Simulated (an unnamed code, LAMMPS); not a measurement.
# Structural relaxation of glassy 65SnO2-35SiO2 (mol %) (60 atoms)

Aim: bring glassy 65SnO2-35SiO2 (mol %) (60 atoms) to a nearby minimum of the energy and see what moves.

Main program and level: unnamed code; Kohn-Sham DFT, PBE, PAW (set soft_1), plane waves.

## 1. Set-up

The cell holds 60 atoms: 13 Sn, 7 Si and 40 O. Its edges and angles: a = 9.248 Å, b = 9.248 Å, c = 9.248 Å, α = 90.0°, β = 90.0°, γ = 90.0°. 60 atoms (13 Sn, 7 Si, 40 O) placed at random at 4.63 g/cm³, melted at 4000 K for 10 ps at fixed volume with the Morse and Coulomb pair potential with partial charges (Pedone, Malavasi, Menziani, Cormack and Segre, J. Phys. Chem. B 110, 11780 (2006)). Quenched from 4000 K to 300 K at 10 K/ps and fixed volume, held 10 ps at zero pressure, then minimised at fixed cell.

Limits known from the start: The quench rate of 10 K/ps is many orders above laboratory rates, so the cell is likely richer in defects and strain than a real sample. The network of bonds at the start is that of the classical potential that made the cell. Sampling is at Γ alone, for a cell whose shortest periodic width is 9 Å.

## 2. How the cell was made

A classical potential supplies the starting structure, since it reaches far longer times than DFT.

This step: classical MD, Morse and Coulomb pair potential with partial charges (Pedone, Malavasi, Menziani, Cormack and Segre, J. Phys. Chem. B 110, 11780 (2006)) (LAMMPS 22 Jul 2025 - Update 4).

File in.lmp:

```
# melt-quench of Sn13Si7O40
units metal
atom_style charge
boundary p p p
region box block 0 9.4857 0 9.4857 0 9.4857
create_box 3 box
mass 1 118.7100   # Sn
mass 2 28.0850   # Si
mass 3 15.9990   # O
create_atoms 1 random 13 405875 NULL overlap 1.5 maxtry 2000
create_atoms 2 random 7 405882 NULL overlap 1.5 maxtry 2000
create_atoms 3 random 40 405889 NULL overlap 1.5 maxtry 2000
pair_style hybrid/overlay pedone 5.5 coul/long 8.0
pair_coeff * * coul/long
pair_coeff 1 3 pedone 0.079400 2.156770 2.633076 3   # Sn-O
pair_coeff 2 3 pedone 0.340554 2.006700 2.100000 1   # Si-O
pair_coeff 3 3 pedone 0.042395 1.379316 3.618701 22   # O-O
set type 1 charge 2.4
set type 2 charge 2.4
set type 3 charge -1.2
kspace_style pppm 1.0e-4
neigh_modify delay 0 every 1 check yes
thermo_style custom step time temp pe press density
thermo_modify norm yes
timestep 0.002
thermo 100
min_style cg
minimize 1e-4 1e-4 200 2000
reset_timestep 0
velocity all create 4000 405876 mom yes dist gaussian
fix lim all nve/limit 0.05
fix lan all langevin 4000 4000 0.2 405877 zero yes
thermo 500
run 1000 post no
# [... 10 lines left out ...]
thermo 1666
fix md all npt temp 300 300 0.2 iso 0 0 2
run 5000 post no
unfix md
thermo 100
min_style cg
minimize 0 1e-3 2000 20000
write_dump all custom glass.dump id type xs ys zs modify sort id
```

On the command line:

```sh
lmp -in in.lmp -log none -nocite
```

Numbers of over 12 decimals in the logs are rounded to 6 here.

What it wrote:

```text
LAMMPS (22 Jul 2025 - Update 4)
Created orthogonal box = (0 0 0) to (9.4857 9.4857 9.4857)
Created 13 atoms
Created 7 atoms
Created 40 atoms
PPPM initialization ...
  G vector (1/distance) = 0.37837057
  grid = 10 10 10
  estimated relative force accuracy = 7.9924791e-05
   Step          Time           Temp          PotEng         Press         Density
         0   0              0             -3.9032312      676471.5       4.6299748
        76   0.152          0             -15.74135       11670.364      4.6299748
Minimization stats:
  Stopping criterion = energy tolerance
  Energy initial, next-to-last, final =
     -3.90323116715971  -15.7398668943245  -15.7413499108835
  Force two-norm initial, final = 235.21957 2.0237614
  Iterations, force evaluations = 76 102
   Step          Time           Temp          PotEng         Press         Density
[... 12 lines left out ...]
[... 1 line left out ...]
   Step          Time           Temp          PotEng         Press         Density
[... 12 lines left out ...]
   Step          Time           Temp          PotEng         Press         Density
[... 3 lines left out ...]
    194922   389.844        315.28117     -15.889571     -17559.944      5.0105376
    196000   392            326.50351     -15.878228      1333.9862      4.9958984
   Step          Time           Temp          PotEng         Press         Density
    196000   392            326.50351     -15.878226      1336.2371      4.9958984
    196017   392.034        326.50351     -15.922175     -4893.1163      4.9958984
Minimization stats:
  Stopping criterion = linesearch alpha is zero
  Energy initial, next-to-last, final =
     -15.8782255290887  -15.9221746339359  -15.9221746339359
  Force two-norm initial, final = 10.62529 0.18540074
  Iterations, force evaluations = 17 65
```

## 3. Single point at the start

A single point comes first, to see the forces before anything moves.

File input.yaml:

```yaml
crystal:
  lattice:
    - [9.24821, 0.0, 0.0]
    - [0.0, 9.24821, 0.0]
    - [0.0, 0.0, 9.24821]
  atoms:
    - { symbol: Sn, position: [0.41165, 0.88224, 0.46254] }
    - { symbol: Sn, position: [0.03209, 0.7673, 0.37515] }
    - { symbol: Sn, position: [0.33267, 0.3088, 0.97586] }
    - { symbol: Sn, position: [0.00142, 0.40826, 0.13609] }
    - { symbol: Sn, position: [0.65901, 0.83528, 0.82401] }
    - { symbol: Sn, position: [0.62352, 0.48151, 0.95608] }
    - { symbol: Sn, position: [0.9365, 0.28352, 0.83204] }
    - { symbol: Sn, position: [0.32302, 0.65153, 0.18338] }
    - { symbol: Sn, position: [0.68949, 0.78515, 0.21582] }
    - { symbol: Sn, position: [0.32931, 0.92865, 0.88038] }
    - { symbol: Sn, position: [0.2799, 0.1641, 0.61589] }
    - { symbol: Sn, position: [0.56571, 0.10379, 0.12988] }
    - { symbol: Sn, position: [0.95618, 0.94835, 0.05312] }
    - { symbol: Si, position: [0.6776, 0.6253, 0.53523] }
    - { symbol: Si, position: [0.40436, 0.6164, 0.70494] }
    - { symbol: Si, position: [0.1088, 0.49299, 0.59953] }
    - { symbol: Si, position: [0.71857, 0.32557, 0.37867] }
    - { symbol: Si, position: [0.6575, 0.14135, 0.62673] }
    - { symbol: Si, position: [0.00473, 0.94424, 0.72525] }
    - { symbol: Si, position: [0.2065, 0.12, 0.25614] }
    - { symbol: O, position: [0.28008, 0.08064, 0.40852] }
    - { symbol: O, position: [0.33587, 0.13884, 0.1307] }
    - { symbol: O, position: [0.52391, 0.65617, 0.25393] }
    - { symbol: O, position: [0.04243, 0.58224, 0.4729] }
    - { symbol: O, position: [0.75109, 0.18896, 0.48522] }
    - { symbol: O, position: [0.04149, 0.11523, 0.70063] }
    - { symbol: O, position: [0.91197, 0.77809, 0.1913] }
    - { symbol: O, position: [0.67738, 0.46346, 0.4831] }
    - { symbol: O, position: [0.53535, 0.93994, 0.29783] }
    - { symbol: O, position: [0.30452, 0.15245, 0.83521] }
    - { symbol: O, position: [0.6328, 0.96454, 0.64241] }
    - { symbol: O, position: [0.00961, 0.87074, 0.57142] }
    - { symbol: O, position: [0.67191, 0.6956, 0.00325] }
    - { symbol: O, position: [0.83288, 0.42648, 0.97935] }
    - { symbol: O, position: [0.25554, 0.77102, 0.36519] }
    - { symbol: O, position: [0.71509, 0.66389, 0.69803] }
    - { symbol: O, position: [0.86108, 0.91028, 0.83217] }
    - { symbol: O, position: [0.59675, 0.25997, 0.27552] }
    - { symbol: O, position: [0.11306, 0.90444, 0.86533] }
    - { symbol: O, position: [0.44433, 0.7504, 0.80872] }
    - { symbol: O, position: [0.48486, 0.48434, 0.7792] }
    - { symbol: O, position: [0.74856, 0.20767, 0.75572] }
    - { symbol: O, position: [0.48887, 0.6801, 0.55411] }
    - { symbol: O, position: [0.12936, 0.3687, 0.95254] }
    - { symbol: O, position: [0.95975, 0.15088, 0.99773] }
    - { symbol: O, position: [0.20837, 0.35385, 0.56764] }
    - { symbol: O, position: [0.53612, 0.9791, 0.94157] }
    - { symbol: O, position: [0.3974, 0.49861, 0.05009] }
    - { symbol: O, position: [0.7494, 0.98363, 0.12747] }
    - { symbol: O, position: [0.55152, 0.2792, 0.99296] }
    - { symbol: O, position: [0.09028, 0.99429, 0.2224] }
    - { symbol: O, position: [0.23778, 0.5963, 0.67985] }
    - { symbol: O, position: [0.75138, 0.73007, 0.42097] }
    - { symbol: O, position: [0.98213, 0.43636, 0.69728] }
    - { symbol: O, position: [0.49479, 0.19343, 0.60225] }
    - { symbol: O, position: [0.31924, 0.94414, 0.64724] }
    - { symbol: O, position: [0.13162, 0.27117, 0.242] }
    - { symbol: O, position: [0.12613, 0.57564, 0.17968] }
    - { symbol: O, position: [0.84416, 0.38192, 0.27631] }
    - { symbol: O, position: [0.31147, 0.82389, 0.06547] }
kpoints:
  mp_grid: { grid: [1, 1, 1] }
hamiltonian:
  xc: pbe
  pseudopotentials: { kind: paw, paw: { folder: soft_1 } }
scf:
  occupations: { method: fixed }
output:
  forces: true
```

On the command line:

```sh
dft run input.yaml --threads 4 --pin off --max-ram 8192MiB --backend cpu --events-out ev --progress --plain --runs-dir out
```

What it wrote:

```text
Engine: dft, aarch64-unknown-linux-gnu
Pseudopotentials: kind: paw
Pseudopotential: Sn, paw, valence charge 14, recommended cutoff 420 eV (normal), soft_1/Sn.paw
Pseudopotential: Si, paw, valence charge 4, recommended cutoff 420 eV (normal), soft_1/Si.paw
Pseudopotential: O, paw, valence charge 6, recommended cutoff 420 eV (normal), soft_1/O.paw
[... 5 lines on functional and potentials left out ...]
Crystal: 60 atoms, lattice volume = 790.994 Å³
Basis set: ecut = 420 eV, 15515 PW (Γ), exchange–correlation on 128×128×128 points (8 copies of the dense FFT grid, shifted against one another)
Bands: 285, of which v1, the nominal top of the filled ones, is band 225 counted from 1 (224 counted from 0)
Symmetry: 1 space group operations
Space group: P1 (ITA 1), of the structure as read, at distance tolerance 9.2e-5 Å
k-points: 1
[... 7 lines on functional and potentials left out ...]
Initial density: superposition of atomic densities (chi_scale 0.1, normalization cell, long waves kept (reshape's long-wave potential 0.74 eV rms))
Initial wavefunctions: pseudopotential atomic-orbital guess
Functional: x = pbe(κ = 0.804, μ = 0.219515), c = pbe(β = 0.066725)
SCF iter   1: F=—  HF=-105488.274599 eV  |F-HF|=—  |Δ(HF+E_count)|=         —  Δρ=9.38e-2  dr2=6.57e1  ethr=3.10e-3  ⟨swp⟩=4.0  Hψ=961  notcnv=0  defer=57
preconditioner: auto → Resta (q_TF=auto, 2.484 Å⁻¹)  ε∞=3.1  [insulator: Δε(μ)=1.108 eV  Ē_g=19.178 eV  n_scr=202 (ndim 8)  ℏωp=28.0 eV  f_vac=0.062  ε∞_Penn≈3.1]
SCF iter   2: F=—  HF=-105471.973344 eV  |F-HF|=—  |Δ(HF+E_count)|=    1.63e1  Δρ=3.98e-2  dr2=7.75e0  ethr=3.10e-3  ⟨swp⟩=3.0  Hψ=636  notcnv=0  defer=58
SCF iter   3: F=—  HF=-105470.795818 eV  |F-HF|=—  |Δ(HF+E_count)|=    1.18e0  Δρ=1.62e-2  dr2=1.85e0  ethr=1.72e-3  ⟨swp⟩=3.0  Hψ=457  notcnv=0  defer=58
SCF iter   4: F=—  HF=-105470.696044 eV  |F-HF|=—  |Δ(HF+E_count)|=   9.98e-2  Δρ=5.38e-3  dr2=2.06e-1  ethr=4.11e-4  ⟨swp⟩=3.0  Hψ=459  notcnv=0  defer=58
SCF iter   5: F=—  HF=-105470.710589 eV  |F-HF|=—  |Δ(HF+E_count)|=   1.45e-2  Δρ=2.70e-3  dr2=5.29e-2  ethr=4.58e-5  ⟨swp⟩=3.0  Hψ=378  notcnv=0  defer=58
SCF iter   6: F=—  HF=-105470.718650 eV  |F-HF|=—  |Δ(HF+E_count)|=   8.06e-3  Δρ=8.47e-4  dr2=6.43e-3  ethr=1.17e-5  ⟨swp⟩=2.0  Hψ=358  notcnv=0  defer=58
SCF iter   7: F=—  HF=-105470.725359 eV  |F-HF|=—  |Δ(HF+E_count)|=   6.71e-3  Δρ=6.42e-4  dr2=3.03e-3  ethr=1.43e-6  ⟨swp⟩=2.0  Hψ=423  notcnv=0  defer=58
SCF iter   8: F=—  HF=-105470.725717 eV  |F-HF|=—  |Δ(HF+E_count)|=   3.58e-4  Δρ=1.35e-4  dr2=1.71e-4  ethr=6.74e-7  ⟨swp⟩=2.0  Hψ=358  notcnv=0  defer=58
SCF iter   9: F=—  HF=-105470.725945 eV  |F-HF|=—  |Δ(HF+E_count)|=   2.28e-4  Δρ=1.10e-4  dr2=8.51e-5  ethr=3.80e-8  ⟨swp⟩=2.0  Hψ=390  notcnv=0  defer=55
SCF iter  10: F=—  HF=-105470.727624 eV  |F-HF|=—  |Δ(HF+E_count)|=   1.68e-3  Δρ=2.48e-5  dr2=5.29e-6  ethr=1.89e-8  ⟨swp⟩=2.0  Hψ=390  notcnv=0  defer=55
SCF iter  11: F=—  HF=-105470.727631 eV  |F-HF|=—  |Δ(HF+E_count)|=   6.88e-6  Δρ=1.51e-5  dr2=1.66e-6  ethr=1.18e-9  ⟨swp⟩=2.0  Hψ=356  notcnv=0  defer=55
SCF iter  12: F=—  HF=-105470.727631 eV  |F-HF|=—  |Δ(HF+E_count)|=   6.83e-7  Δρ=7.94e-6  dr2=4.54e-7  ethr=3.69e-10  ⟨swp⟩=2.0  Hψ=389  notcnv=0  defer=55
SCF iter  13: F=-105470.727631 eV  HF=-105470.727631 eV  |F-HF|=2.26e-8  |Δ(HF+E_count)|=   1.41e-7  Δρ=2.52e-6  dr2=4.97e-8  ethr=2.22e-11  ⟨swp⟩=3.0  Hψ=869  notcnv=0
SCF 1 converged in 13 iterations: F = -105470.727631 eV  dr2 = 4.97e-8
  greatest PAW one-centre occupation: 0.996 electrons in one spin orbital (limit 2), on the Sn atom at site 2 (counted from 0), in its partial waves of l = 2
SCF converged after 13 iterations
Free energy (F): -105470.727631 eV
Harris-Foulkes:  -105470.727631 eV  (|F-HF|=2.26e-8)
Internal energy: -105470.727631 eV  (E = F + TS)
E sigma→0 (E₀):  -105470.727631 eV
Fermi energy:    6.678614 eV
--- Per-component energies (eV) ---
  E_band       = -2009.113300
  E_kinetic    = 9330.097900
  E_local      = -36137.057328  (includes V_loc(G=0)·N_el)
  E_nonlocal   = 4147.965089
  E_hartree    = 15867.621949
  E_xc         = -4886.219889
  E_vxc        = -5025.875267  (∫ρ·V_xc dr)
  E_paw        = -66975.434144  (= ΣΔE_a)
  E_vpaw       = -6059.522432  (= ΣTr[D̂ρ^β])
  E_aug_tail   = 0.035580  (compensation charges beyond the density's cutoff)
  E_ewald      = -26817.736789
  E_smearing   = -0.000000  (= −TS)
  E_closure    = 0.000000  (closes the sum)
  Σ components = -105470.727631   (vs F -105470.727631, Δ=0.00e0)
--- Forces (eV/Å), atoms counted from 1 ---
  atom   1  Sn     0.77148843     0.47498151     0.51515730
  atom   2  Sn     0.46331596     0.39988271     0.98166970
  atom   3  Sn    -0.66339076     0.04828353     0.47252683
  atom   4  Sn     0.52094005    -1.14298893     0.47715082
  atom   5  Sn    -0.48860023     0.05336664    -1.31334654
  atom   6  Sn    -0.87517700     0.67290414     0.00052189
  atom   7  Sn     0.28554761    -1.38938555    -1.17756843
  atom   8  Sn     0.42563230     0.49557462    -0.76375113
  atom   9  Sn    -1.49037719    -0.02911908     0.43681345
  atom  10  Sn     0.10707183    -0.36716718     0.33103242
  atom  11  Sn    -0.02936073     0.28130480     0.17857606
  atom  12  Sn    -0.07492889     0.31027381     0.98297262
  atom  13  Sn     0.82164565     1.00313277    -0.97224142
  atom  14  Si    -1.74219074     0.55442747     0.33809205
[...]
atom  59  O      1.18410632     0.79138960    -0.49526419
  atom  60  O     -0.45660067     0.69554274    -0.00934172
  max |Σ_I F_I| component: 2.67e-5 eV/Å
```

Elapsed: 7.4 s, on 4 threads of Arm Neoverse V1, shared host; peak memory 0.9 GiB; 28 s of CPU time.

Reading the cycles: dr2 is the Hartree energy of the density residual (eV), the measure of convergence; HF is the Harris–Foulkes estimate of the energy, which meets the free energy F at convergence.

The run gave:

```
free energy            : -105470.7276 eV
free energy per atom   : -1757.8455 eV/atom
SCF cycles             : 13
r.m.s. force component : 0.7416 eV/Å
longest force          : 2.531 eV/Å
Fermi energy           : 6.679 eV
```

The r.m.s. force component of 0.74 eV/Å sets the starting point.

Neighbours are counted within 2.48 Å (O-Sn), 2.16 Å (O-Si).

Length of the force by element and coordination:

```tsv
element	coordination	atoms	mean length of the force (eV/Å)	spread	least	most
O	all	40	1.19	0.479	0.416	2.29
O	2	21	1.51	0.387	0.832	2.29
O	3	19	0.843	0.296	0.416	1.35
Si	all	7	1.28	0.617	0.756	2.53
Sn	all	13	1.14	0.412	0.335	1.84
Sn	4	1	1.16	0	1.16	1.16
Sn	5	5	1.06	0.171	0.816	1.34
Sn	6	7	1.18	0.536	0.335	1.84
```

## 4. Relaxation

With the cell held, the atoms are moved downhill towards a nearby minimum.

input.yaml: that of step 3 with these lines changed.

```diff
@@ -16 +16,4 @@
   forces: true
+relax:
+  f_tol: 0.05
+  max_steps: 120
```

What it wrote:

```text
[...]
Crystal: 60 atoms, lattice volume = 790.994 Å³
Basis set: ecut = 420 eV, 15515 PW (Γ), exchange–correlation on 128×128×128 points (8 copies of the dense FFT grid, shifted against one another)
Bands: 285, of which v1, the nominal top of the filled ones, is band 225 counted from 1 (224 counted from 0)
Symmetry: 1 space group operations
[...]
k-points: 1
[...]
SCF iter   1: F=—  HF=-105488.274599 eV  |F-HF|=—  |Δ(HF+E_count)|=         —  Δρ=9.38e-2  dr2=6.57e1  ethr=3.10e-3  ⟨swp⟩=4.0  Hψ=961  notcnv=0  defer=57
[...]
SCF iter  10: F=-105470.727630 eV  HF=-105470.727624 eV  |F-HF|=6.04e-6  |Δ(HF+E_count)|=   1.69e-5  Δρ=2.46e-5  dr2=5.27e-6  ethr=1.39e-8  ⟨swp⟩=4.0  Hψ=856  notcnv=0
SCF 1 converged in 10 iterations: F = -105470.727630 eV  dr2 = 5.27e-6
[...]
relax step   1: F+E_penalty+E_count = -105470.72762977 eV  Δ(F+E_penalty+E_count) = +0.000e0 eV  max|allowed force component| = 2.051e0 eV/Å  Δτ_max = 0.0000 Å  (10 SCF iters, dr2 threshold 6.25e-5 eV, accepted)
[...]
relax step   2: F+E_penalty+E_count = -105472.40961189 eV  Δ(F+E_penalty+E_count) = -1.682e0 eV  max|allowed force component| = 1.272e0 eV/Å  Δτ_max = 0.1949 Å  (7 SCF iters, dr2 threshold 1.00e-4 eV, accepted)
[...]
relax step   3: F+E_penalty+E_count = -105472.86610586 eV  Δ(F+E_penalty+E_count) = -4.565e-1 eV  max|allowed force component| = 6.719e-1 eV/Å  Δτ_max = 0.0930 Å  (6 SCF iters, dr2 threshold 1.00e-4 eV, accepted)
relax step   4: F+E_penalty+E_count = -105473.01127862 eV  Δ(F+E_penalty+E_count) = -1.452e-1 eV  max|allowed force component| = 1.146e0 eV/Å  Δτ_max = 0.1178 Å  (7 SCF iters, dr2 threshold 1.00e-4 eV, accepted)
relax step   5: F+E_penalty+E_count = -105473.15485366 eV  Δ(F+E_penalty+E_count) = -1.436e-1 eV  max|allowed force component| = 4.444e-1 eV/Å  Δτ_max = 0.2000 Å  (8 SCF iters, dr2 threshold 1.00e-4 eV, accepted)
relax step   6: F+E_penalty+E_count = -105473.21350429 eV  Δ(F+E_penalty+E_count) = -5.865e-2 eV  max|allowed force component| = 8.296e-1 eV/Å  Δτ_max = 0.2000 Å  (8 SCF iters, dr2 threshold 2.97e-5 eV, accepted)
relax step   7: F+E_penalty+E_count = -105473.34251895 eV  Δ(F+E_penalty+E_count) = -1.290e-1 eV  max|allowed force component| = 1.996e-1 eV/Å  Δτ_max = 0.2000 Å  (7 SCF iters, dr2 threshold 1.00e-4 eV, accepted)
relax step   8: F+E_penalty+E_count = -105473.36550466 eV  Δ(F+E_penalty+E_count) = -2.299e-2 eV  max|allowed force component| = 2.266e-1 eV/Å  Δτ_max = 0.2000 Å  (11 SCF iters, accepted)
relax step   9: F+E_penalty+E_count = -105473.37660822 eV  Δ(F+E_penalty+E_count) = -1.110e-2 eV  max|allowed force component| = 1.198e-1 eV/Å  Δτ_max = 0.0343 Å  (7 SCF iters, dr2 threshold 3.21e-6 eV, accepted)
relax step  10: F+E_penalty+E_count = -105473.38474185 eV  Δ(F+E_penalty+E_count) = -8.134e-3 eV  max|allowed force component| = 7.079e-2 eV/Å  Δτ_max = 0.0558 Å  (8 SCF iters, dr2 threshold 4.01e-6 eV, accepted)
[...]
relax step  11: F+E_penalty+E_count = -105473.38740713 eV  Δ(F+E_penalty+E_count) = -2.665e-3 eV  max|allowed force component| = 1.666e-2 eV/Å  Δτ_max = 0.0262 Å  (9 SCF iters, accepted)
SCF converged after 9 iterations
Free energy (F): -105473.387407 eV
[...]
Internal energy: -105473.387407 eV  (E = F + TS)
E sigma→0 (E₀):  -105473.387407 eV
Fermi energy:    6.313342 eV
[...]
--- Forces (eV/Å), atoms counted from 1 ---
  atom   1  Sn     0.00068717    -0.00494017    -0.00065457
  atom   2  Sn     0.00328874    -0.00281651    -0.00569213
  atom   3  Sn     0.01547377     0.00537666     0.00245691
  atom   4  Sn     0.00095704    -0.00011562    -0.00605330
  atom   5  Sn    -0.00354333    -0.01158196    -0.00576084
  atom   6  Sn    -0.00440381     0.00731792     0.00171575
  atom   7  Sn    -0.00312642     0.00750787     0.01586284
  atom   8  Sn    -0.00166702    -0.00379687    -0.00013480
  atom   9  Sn    -0.00686831     0.00461850     0.00337361
  atom  10  Sn     0.00000167    -0.00795523     0.00355454
  atom  11  Sn     0.00604561    -0.00444091    -0.00892916
  atom  12  Sn    -0.00645020     0.00199628     0.00088847
  atom  13  Sn    -0.00001747    -0.01666053     0.01255989
  atom  14  Si    -0.00910431    -0.00022947     0.00837479
[...]
atom  59  O     -0.00123408     0.00048975    -0.00344924
  atom  60  O     -0.01344069     0.01069477    -0.00151278
  max |Σ_I F_I| component: 2.39e-5 eV/Å
--- Relaxed structure (11 steps of the walk, 11 accepted, 0 SCFs on fresh bases) ---
  F+E_penalty+E_count = -105473.38740713 eV   max|allowed force component| = 1.666e-2 eV/Å
  atoms:
    - { symbol: Sn, position: [0.425266, 0.896008, 0.476877] }
    - { symbol: Sn, position: [0.044523, 0.761300, 0.372594] }
    - { symbol: Sn, position: [0.300075, 0.302591, 1.007331] }
    - { symbol: Sn, position: [-0.00184912, 0.407201, 0.142844] }
[...]
- { symbol: O, position: [0.276816, 0.828266, 0.066442] }
```

The job ended after 57 s (4 threads; peak memory 0.91 GiB).

The steps of the relaxation:

```tsv
step	energy less that of the first step (eV)	largest force component (eV/Å)
1	0.0000	2.0513
2	-1.6820	1.2723
3	-2.1385	0.6719
4	-2.2836	1.1462
5	-2.4272	0.4444
6	-2.4859	0.8296
7	-2.6149	0.1996
8	-2.6379	0.2266
9	-2.6490	0.1198
10	-2.6571	0.0708
11	-2.6598	0.0167
```

The atoms that moved most (Å):

```tsv
atom	dx	dy	dz	length
O23	0.180	-0.413	-0.433	0.625
O59	0.411	-0.305	0.336	0.612
O57	0.449	0.104	-0.266	0.532
Sn3	-0.301	-0.057	0.291	0.423
O48	-0.264	0.120	-0.301	0.418
O22	0.104	-0.350	-0.026	0.366
Sn6	-0.208	0.105	0.274	0.359
O41	0.332	0.000	-0.039	0.335
```

The relaxation changed the energy by -44.3 meV/atom, and atoms moved by 0.24 Å r.m.s., 0.62 Å at most.

(Continued in part 2 of 2.)

[Logs are printed without paths, hosts, clocks, repeated set-up lines and the standing remarks that a program may print on its own settings, such as how far it seeks lower states.]

[Hosts, paths, dates, database ids (printed as entryN), source tags and the programs' standing remarks are cut or masked in the printed files.]
